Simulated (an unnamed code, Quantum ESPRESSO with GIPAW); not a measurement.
## 1H and 17O NMR of Y(OH)3, calculated

What would the 1H NMR spectrum of Y(OH)3 look like, and which site gives which line?

Calculated with Quantum ESPRESSO with GIPAW 8.0dev (patched build); DFT, PBEsol, plane-wave PAW (pslibrary 1.0.0 recipes), scalar-relativistic, GIPAW; a patched development version of the program.

## (1) The starting structure

Symmetry: P6_3/m, No. 176, hexagonal system. Conventional cell: a = 6.382 Å, b = 6.382 Å, c = 3.518 Å, α = 90.00°, β = 90.00°, γ = 120.00°. Nearest to Y lie 9 O at 2.40 to 2.50 Å and 6 H at 2.74 to 2.75 Å. Nearest to O lie 3 H at 0.98 to 2.34 Å and 3 Y at 2.40 to 2.50 Å. H has 4 O at 0.98 to 2.74 Å and 6 H at 2.36 to 2.73 Å and 2 Y at 2.74 to 2.75 Å nearest. Farther neighbours and most contacts between anions are not listed. That group holds within 0.01 Å; judged at 0.001 Å it is P6_3 (No. 173).

Coordinates:

```cif
data_structure
_symmetry_space_group_name_H-M 'P6_3/m'
_symmetry_Int_Tables_number 176
_cell_length_a 6.3817
_cell_length_b 6.3817
_cell_length_c 3.5180
_cell_angle_alpha 90.000
_cell_angle_beta 90.000
_cell_angle_gamma 120.000
_cell_volume 124.08
loop_
_atom_site_label
_atom_site_type_symbol
_atom_site_symmetry_multiplicity
_atom_site_Wyckoff_symbol
_atom_site_fract_x
_atom_site_fract_y
_atom_site_fract_z
_atom_site_occupancy
Y1 Y 2 d 0.66667 0.33333 0.25000 1
O1 O 6 h 0.59964 0.91273 0.25000 1
H1 H 6 h 0.71479 0.85389 0.25000 1
```

The cell is a computed entry of the Materials Project; it need not be the form that is stable at ambient conditions.

This structure had its atoms relaxed beforehand (DFT, PBEsol, plane-wave PAW (pslibrary 1.0.0 recipes), Quantum ESPRESSO with GIPAW), starting from the database entry, since shieldings follow bond lengths closely.

## (2) Ground state

GIPAW is a response on top of the ground state, so the wavefunctions come first. Their errors pass straight into the induced current, hence the tight threshold. No empty states are asked for: the response is solved without them. The mesh has a spacing of 0.38 Å⁻¹ at most. The PAW files were made with ld1.x from the pslibrary 1.0.0 recipes, with GIPAW reconstruction switched on.

Input file scf.in:

```
&control
  calculation = 'scf'
  prefix = 'x'
  outdir = './tmp/'
  pseudo_dir = './'
/
&system
  ibrav = 0
  nat = 14
  ntyp = 3
  ecutwfc = 55
  ecutrho = 330
  nbnd = 32
/
&electrons
  conv_thr = 1.0d-10
  mixing_beta = 0.7
  electron_maxstep = 100
/
ATOMIC_SPECIES
  Y 88.906 Y.pbesol-spn-kjpaw_psl.1.0.0-gipaw.UPF
  O 15.999 O.pbesol-n-kjpaw_psl.1.0.0-gipaw.UPF
  H 1.008 H.pbesol-kjpaw_psl.1.0.0-gipaw.UPF
CELL_PARAMETERS angstrom
  6.38166985 0.00000000 0.00000000
  -3.19083493 5.52668821 0.00000000
  0.00000000 0.00000000 3.51804300
ATOMIC_POSITIONS crystal
  Y 0.66666667 0.33333333 0.32675823
  Y 0.33333333 0.66666667 0.82675823
  O 0.59964172 0.91272691 0.32655545
  O 0.08727309 0.68691481 0.32655545
  O 0.31308519 0.40035828 0.32655545
  O 0.40035828 0.08727309 0.82655545
  O 0.91272691 0.31308519 0.82655545
  O 0.68691481 0.59964172 0.82655545
  H 0.71479286 0.85388916 0.32764881
  H 0.14611084 0.86090370 0.32764881
  H 0.13909630 0.28520714 0.32764881
  H 0.28520714 0.14611084 0.82764881
  H 0.85388916 0.13909630 0.82764881
  H 0.86090370 0.71479286 0.82764881
K_POINTS automatic
  3 3 5 0 0 0
```

Run with:

```
$ mpirun -np 4 pw.x -nk 4 -in scf.in > scf.out
```

The log of the run:

```text
using ibrav=0 with symmetry is DISCOURAGED, use correct ibrav instead

     bravais-lattice index     =            0
     lattice parameter (alat)  =      12.0596  a.u.
     unit-cell volume          =     837.3308 (a.u.)^3
     number of atoms/cell      =           14
     number of atomic types    =            3
     number of electrons       =        64.00
     number of Kohn-Sham states=           32
     kinetic-energy cutoff     =      55.0000  Ry
     charge density cutoff     =     330.0000  Ry
     scf convergence threshold =      1.0E-10
     mixing beta               =       0.7000
     number of iterations used =            8  plain     mixing
     Exchange-correlation= SLA-PW-PSX-PSC
                           (   1   4  10   8   0   0   0)
[...]
Y                11.00    88.90600     Y ( 1.00)
     O                 6.00    15.99900     O ( 1.00)
     H                 1.00     1.00800     H ( 1.00)

      6 Sym. Ops. (no inversion) found ( 3 have fractional translation)
[...]
number of k points=     9
[...]
Dense  grid:    84825 G-vectors     FFT dimensions: (  72,  72,  40)

     Smooth grid:    46219 G-vectors     FFT dimensions: (  60,  60,  32)

     Check: negative core charge=   -0.000005

     Initial potential from superposition of free atoms

     starting charge      63.9924, renormalised to      64.0000
     Starting wfcs are   56 randomized atomic wfcs

     Self-consistent Calculation

     iteration #  1     ecut=    55.00 Ry     beta= 0.70
     Davidson diagonalization with overlap
     ethr =  1.00E-02,  avg # of iterations =  2.0

     total energy              =    -810.77632627 Ry
     estimated scf accuracy    <       2.73894994 Ry

     iteration #  2     ecut=    55.00 Ry     beta= 0.70
     Davidson diagonalization with overlap
     ethr =  4.28E-03,  avg # of iterations =  7.3

     total energy              =    -811.91636310 Ry
     estimated scf accuracy    <       1.82344777 Ry

     iteration #  3     ecut=    55.00 Ry     beta= 0.70
     Davidson diagonalization with overlap
     ethr =  2.85E-03,  avg # of iterations =  2.0

     total energy              =    -811.81496303 Ry
     estimated scf accuracy    <       0.41698628 Ry

[...]
total energy              =    -812.26919711 Ry
[...]
iteration # 46     ecut=    55.00 Ry     beta= 0.70
     Davidson diagonalization with overlap
     ethr =  9.03E-13,  avg # of iterations =  1.3

     total energy              =    -812.26919711 Ry
     estimated scf accuracy    <          3.0E-10 Ry

     iteration # 47     ecut=    55.00 Ry     beta= 0.70
     Davidson diagonalization with overlap
     ethr =  4.73E-13,  avg # of iterations =  4.1

     End of self-consistent calculation
     [one-electron energies left out]

!    total energy              =    -812.26919711 Ry
     total all-electron energy =    -14441.802092 Ry
     estimated scf accuracy    <          3.5E-11 Ry

     The total energy is the sum of the following terms:
     one-electron contribution =    -119.53957023 Ry
     hartree contribution      =      94.65431835 Ry
     xc contribution           =     -84.29077060 Ry
     ewald contribution        =    -253.85289340 Ry
     one-center paw contrib.   =    -449.24028123 Ry

     convergence has been achieved in  47 iterations
[...]
JOB DONE.
```

Elapsed: 1.7 min, on 4 MPI ranks of Arm Neoverse V1, shared host; peak memory 0.75 GiB; 6.8 min of CPU time.

It converged in 47 cycles to an estimated accuracy of 4e-11 Ry, on 9 irreducible k-points.

## (3) GIPAW: job nmr

A uniform field breaks periodicity, so gipaw.x applies it as a wave of small q and takes the limit. It solves for the first-order states, builds the induced current and gets the field at each nucleus by Biot–Savart; the PAW spheres add what the smooth waves miss near the nuclei. pawproj makes the reconstruction use the PAW data sets' own projectors.

Input file nmr.in:

```
&inputgipaw
  job = 'nmr'
  prefix = 'x'
  tmp_dir = './tmp/'
  restart_mode = 'from_scratch'
  verbosity = 'low'
  q_gipaw = 0.01
  spline_ps = .true.
  conv_threshold = 1.0d-11
  use_nmr_macroscopic_shape = .false.
  pawproj(1) = .true.
  pawproj(2) = .true.
  pawproj(3) = .true.
/
```

Run with:

```
$ mpirun -np 4 gipaw.x -in nmr.in > nmr.out
```

The log of the run:

```text
[banner, memory and clock lines left out]
[a note of our patched build left out]

     Parallelizing q-star over 1 images

     IMPORTANT: XC functional enforced from input :
     Exchange-correlation= PBESOL
                           (   1   4  10   8   0   0   0)
     Any further DFT definition will be discarded
     Please, verify this is what you really want

     Check: negative core charge=   -0.000005
[...]
projs nearly linearly dependent: l=0  n1,n2= 1, 2  s=  0.99281050
[...]
projs nearly linearly dependent: l=0  n1,n2= 1, 2  s=  0.99970544
[...]
WARNING: some symmetry operations do not permute x, y and z, so the susceptibility and the shape term are
     wrong: all shieldings move alike (in wurtzite BN nosym gave 13 and 6 ppm more at 3 and 6 points an axis).
     Run pw.x with nosym, and raise the mesh until the susceptibility stays

     alpha_pv=     79.6137 eV

     spline_ps is .false., expect some extrapolation errors

     q-space interpolation up to    66.00 Rydberg

     GIPAW job: nmr
     NMR macroscopic correction: no
[...]
Computing the magnetic susceptibility     isolve=0    ethr=  0.1000E-10
     Starting from scratch
     k-point #    1 of     9      pool #  1    cpu time:       1.2
[...]
End of magnetic susceptibility calculation

     f-sum rule (1st term):
           -64.4693         -0.0001          0.0000
             0.0001        -64.4693         -0.0000
             0.0000         -0.0000        -64.3779

     f-sum rule (2nd term):
            -1.0230          0.0001          0.0000
            -0.0001         -1.0230          0.0000
             0.0000         -0.0000         -1.1182

     f-sum rule (should be   -65.4875):
           -65.4923         -0.0000          0.0000
             0.0000        -65.4923         -0.0000
             0.0000         -0.0000        -65.4961

[... susceptibilities left out ...]
     Contributions to the NMR chemical shifts: -------------------------------

     Macroscopic shape contribution in ppm:                    0.00
             0.0000          0.0000          0.0000
             0.0000          0.0000          0.0000
             0.0000          0.0000          0.0000

     Core contribution in ppm:

     Atom  1  Y   pos: (  0.500000  0.288675  0.180133)  core sigma:        3553.05
     Atom  2  Y   pos: ( -0.000000  0.577350  0.455770)  core sigma:        3553.05
     Atom  3  O   pos: (  0.143278  0.790445  0.180021)  core sigma:         270.50
     Atom  4  O   pos: ( -0.256184  0.594886  0.180021)  core sigma:         270.50
     Atom  5  O   pos: (  0.112906  0.346720  0.180021)  core sigma:         270.50
     Atom  6  O   pos: (  0.356722  0.075581  0.455658)  core sigma:         270.50
     Atom  7  O   pos: (  0.756184  0.271140  0.455658)  core sigma:         270.50
     Atom  8  O   pos: (  0.387094  0.519305  0.455658)  core sigma:         270.50
     Atom  9  H   pos: (  0.287848  0.739490  0.180624)  core sigma:           0.00
     Atom 10  H   pos: ( -0.284341  0.745564  0.180624)  core sigma:           0.00
     Atom 11  H   pos: ( -0.003507  0.246997  0.180624)  core sigma:           0.00
     Atom 12  H   pos: (  0.212152  0.126536  0.456261)  core sigma:           0.00
     Atom 13  H   pos: (  0.784341  0.120461  0.456261)  core sigma:           0.00
     Atom 14  H   pos: (  0.503507  0.619029  0.456261)  core sigma:           0.00

     Bare contribution in ppm:

     Atom  1  Y   pos: (  0.500000  0.288675  0.180133)  bare sigma:          66.12
[...]
Atom  2  Y   pos: ( -0.000000  0.577350  0.455770)  bare sigma:          66.12
[...]
Atom  3  O   pos: (  0.143278  0.790445  0.180021)  bare sigma:          31.28
[...]
Atom  4  O   pos: ( -0.256184  0.594886  0.180021)  bare sigma:          31.28
[...]
Atom  5  O   pos: (  0.112906  0.346720  0.180021)  bare sigma:          31.28
[...]
Atom  6  O   pos: (  0.356722  0.075581  0.455658)  bare sigma:          31.28
[...]
Atom  7  O   pos: (  0.756184  0.271140  0.455658)  bare sigma:          31.28
[...]
Atom  8  O   pos: (  0.387094  0.519305  0.455658)  bare sigma:          31.28
[...]
Atom  9  H   pos: (  0.287848  0.739490  0.180624)  bare sigma:          18.64
[...]
Atom 10  H   pos: ( -0.284341  0.745564  0.180624)  bare sigma:          18.64
[...]
Atom 11  H   pos: ( -0.003507  0.246997  0.180624)  bare sigma:          18.64
[...]
Atom 12  H   pos: (  0.212152  0.126536  0.456261)  bare sigma:          18.64
[...]
Atom 13  H   pos: (  0.784341  0.120461  0.456261)  bare sigma:          18.64
[...]
Atom 14  H   pos: (  0.503507  0.619029  0.456261)  bare sigma:          18.64
[...]
Diamagnetic contribution in ppm:

     Atom  1  Y   pos: (  0.500000  0.288675  0.180133)  dia sigma:         -28.25
[...]
Atom  2  Y   pos: ( -0.000000  0.577350  0.455770)  dia sigma:         -28.25
[...]
Atom  7  O   pos: (  0.756184  0.271140  0.455658)  para sigma:          11.03
[...]
Atom  8  O   pos: (  0.387094  0.519305  0.455658)  para sigma:          11.03
[...]
Atom  9  H   pos: (  0.287848  0.739490  0.180624)  para sigma:           0.00
[...]
Atom 10  H   pos: ( -0.284341  0.745564  0.180624)  para sigma:           0.00
[...]
Atom 11  H   pos: ( -0.003507  0.246997  0.180624)  para sigma:           0.00
[...]
Atom 12  H   pos: (  0.212152  0.126536  0.456261)  para sigma:           0.00
[...]
Atom 13  H   pos: (  0.784341  0.120461  0.456261)  para sigma:           0.00
[...]
Atom 14  H   pos: (  0.503507  0.619029  0.456261)  para sigma:           0.00
[...]
Paramagnetic US occ-occ contribution in ppm:

     Atom  1  Y   pos: (  0.500000  0.288675  0.180133)  para_oo sigma:          -4.38
[...]
Atom  2  Y   pos: ( -0.000000  0.577350  0.455770)  para_oo sigma:          -4.38
[...]
Atom  3  O   pos: (  0.143278  0.790445  0.180021)  para_oo sigma:           0.07
[...]
Atom  4  O   pos: ( -0.256184  0.594886  0.180021)  para_oo sigma:           0.07
[...]
Atom  5  O   pos: (  0.112906  0.346720  0.180021)  para_oo sigma:           0.07
[...]
Atom  6  O   pos: (  0.356722  0.075581  0.455658)  para_oo sigma:           0.07
[...]
Atom  7  O   pos: (  0.756184  0.271140  0.455658)  para_oo sigma:           0.07
[...]
Atom  8  O   pos: (  0.387094  0.519305  0.455658)  para_oo sigma:           0.07
[...]
Atom  9  H   pos: (  0.287848  0.739490  0.180624)  para_oo sigma:           0.00
[...]
Atom 10  H   pos: ( -0.284341  0.745564  0.180624)  para_oo sigma:           0.00
[...]
Atom 11  H   pos: ( -0.003507  0.246997  0.180624)  para_oo sigma:           0.00
[...]
Atom 12  H   pos: (  0.212152  0.126536  0.456261)  para_oo sigma:           0.00
[...]
Atom 13  H   pos: (  0.784341  0.120461  0.456261)  para_oo sigma:           0.00
[...]
Atom 14  H   pos: (  0.503507  0.619029  0.456261)  para_oo sigma:           0.00
[...]
Paramagnetic US L_R Q_R contribution in ppm:

     Atom  1  Y   pos: (  0.500000  0.288675  0.180133)  para_lq sigma:         940.15
[...]
Atom  2  Y   pos: ( -0.000000  0.577350  0.455770)  para_lq sigma:         940.15
[...]
Atom  3  O   pos: (  0.143278  0.790445  0.180021)  para_lq sigma:        -209.50
[...]
Atom  4  O   pos: ( -0.256184  0.594886  0.180021)  para_lq sigma:        -209.50
[...]
Atom  5  O   pos: (  0.112906  0.346720  0.180021)  para_lq sigma:        -209.50
[...]
Atom  6  O   pos: (  0.356722  0.075581  0.455658)  para_lq sigma:        -209.50
[...]
Atom  7  O   pos: (  0.756184  0.271140  0.455658)  para_lq sigma:        -209.50
[...]
Atom  8  O   pos: (  0.387094  0.519305  0.455658)  para_lq sigma:        -209.50
[...]
Atom  9  H   pos: (  0.287848  0.739490  0.180624)  para_lq sigma:           0.00
[...]
Atom 10  H   pos: ( -0.284341  0.745564  0.180624)  para_lq sigma:           0.00
[...]
Atom 11  H   pos: ( -0.003507  0.246997  0.180624)  para_lq sigma:           0.00
[...]
Atom 12  H   pos: (  0.212152  0.126536  0.456261)  para_lq sigma:           0.00
[...]
Atom 13  H   pos: (  0.784341  0.120461  0.456261)  para_lq sigma:           0.00
[...]
Atom 14  H   pos: (  0.503507  0.619029  0.456261)  para_lq sigma:           0.00
[...]
Total NMR chemical shifts in ppm: ---------------------------------------
     (adopting the Simpson convention for anisotropy and asymmetry)-----------

     Atom  1  Y   pos: (  0.500000  0.288675  0.180133)  Total sigma:        2487.96
          2436.3765        -12.6451          0.0000
            12.6451       2436.3765          0.0000
            -0.0000          0.0000       2591.1200

     Y       1    anisotropy:    154.74    eta:    0.0000
[...]
Atom  2  Y   pos: ( -0.000000  0.577350  0.455770)  Total sigma:        2487.96
[... its tensor is left out ...]
     Atom  3  O   pos: (  0.143278  0.790445  0.180021)  Total sigma:         121.12
            71.1958         47.9783         -0.2345
            41.0007        140.0959          0.1654
            -0.2239          0.1432        152.0715

     O       3    anisotropy:   -107.62    eta:    0.1372
[...]
Atom  4  O   pos: ( -0.256184  0.594886  0.180021)  Total sigma:         121.12
[... its tensor is left out ...]
     Atom  5  O   pos: (  0.112906  0.346720  0.180021)  Total sigma:         121.12
[... its tensor is left out ...]
     Atom  6  O   pos: (  0.356722  0.075581  0.455658)  Total sigma:         121.12
[... its tensor is left out ...]
     Atom  7  O   pos: (  0.756184  0.271140  0.455658)  Total sigma:         121.12
[... its tensor is left out ...]
     Atom  8  O   pos: (  0.387094  0.519305  0.455658)  Total sigma:         121.12
[... its tensor is left out ...]
     Atom  9  H   pos: (  0.287848  0.739490  0.180624)  Total sigma:          19.66
            23.7111         -5.1639          0.0499
            -3.9299         18.5807         -0.0331
             0.0445         -0.0345         16.6878

     H       9    anisotropy:     10.06    eta:    0.1137
[...]
Atom 10  H   pos: ( -0.284341  0.745564  0.180624)  Total sigma:          19.66
[... its tensor is left out ...]
     Atom 11  H   pos: ( -0.003507  0.246997  0.180624)  Total sigma:          19.66
[... its tensor is left out ...]
     Atom 12  H   pos: (  0.212152  0.126536  0.456261)  Total sigma:          19.66
[... its tensor is left out ...]
     Atom 13  H   pos: (  0.784341  0.120461  0.456261)  Total sigma:          19.66
[... its tensor is left out ...]
     Atom 14  H   pos: (  0.503507  0.619029  0.456261)  Total sigma:          19.66
[... its tensor is left out ...]
```

Run time: 5.2 min. Hardware: 4 MPI ranks; peak memory 0.45 GiB.

The f-sum rule is met to 0.0086 of 65.5 (0.01 %). Converged shieldings require that this miss be small, but a small miss does not prove them. gipaw.x warns that with these symmetry operations the susceptibility and the shape term are unreliable; the other terms are not touched.

From the symmetric part of each tensor, with principal values σ11 ≤ σ22 ≤ σ33: σ_iso is their mean, the span is σ33 − σ11 and the skew 3(σ_iso − σ22)/span. (gipaw.x prints an anisotropy in another convention.)

```tsv
site	atom no.	atoms in cell	σ_iso (ppm)	span (ppm)	skew
Y	1	2	2488.0	154.7	1.00
O	3	6	121.1	112.5	-0.83
H	9	6	19.66	10.44	0.85
```

The macroscopic shape term is switched off. For a spherical sample the valence susceptibility of this run would add about 8 ppm to every site, a rough estimate, since the susceptibility converges slowly and lacks part of the PAW terms, above all in hexagonal and trigonal cells. Differences within the crystal don't depend on it, but shieldings of different compounds can't be compared to better than a few ppm without it.

An axis of order three or more runs through Y, so two principal values coincide and the skew is ±1. In this run the largest span among the lighter atoms is that of O (site symmetry 1), with principal values 49.4, 152.1 and 161.9 ppm. On O the least shielded direction lies 7° off its short bond to H.

(Part 1 of 2 ends here.)

[Banner, clock, file and message-heading lines were taken out of the pw.x and gipaw.x logs.]

[Logs are printed without paths, hosts, clocks, repeated set-up lines and the standing remarks that a program may print on its own settings, such as how far it seeks lower states.]

[Hosts, paths, dates, database ids (printed as entryN), source tags and the programs' standing remarks are cut or masked in the printed files.]

[Where no reference line passes its bar on scatter, no shift is given, so a measured shift of this compound may stand uncompared.]
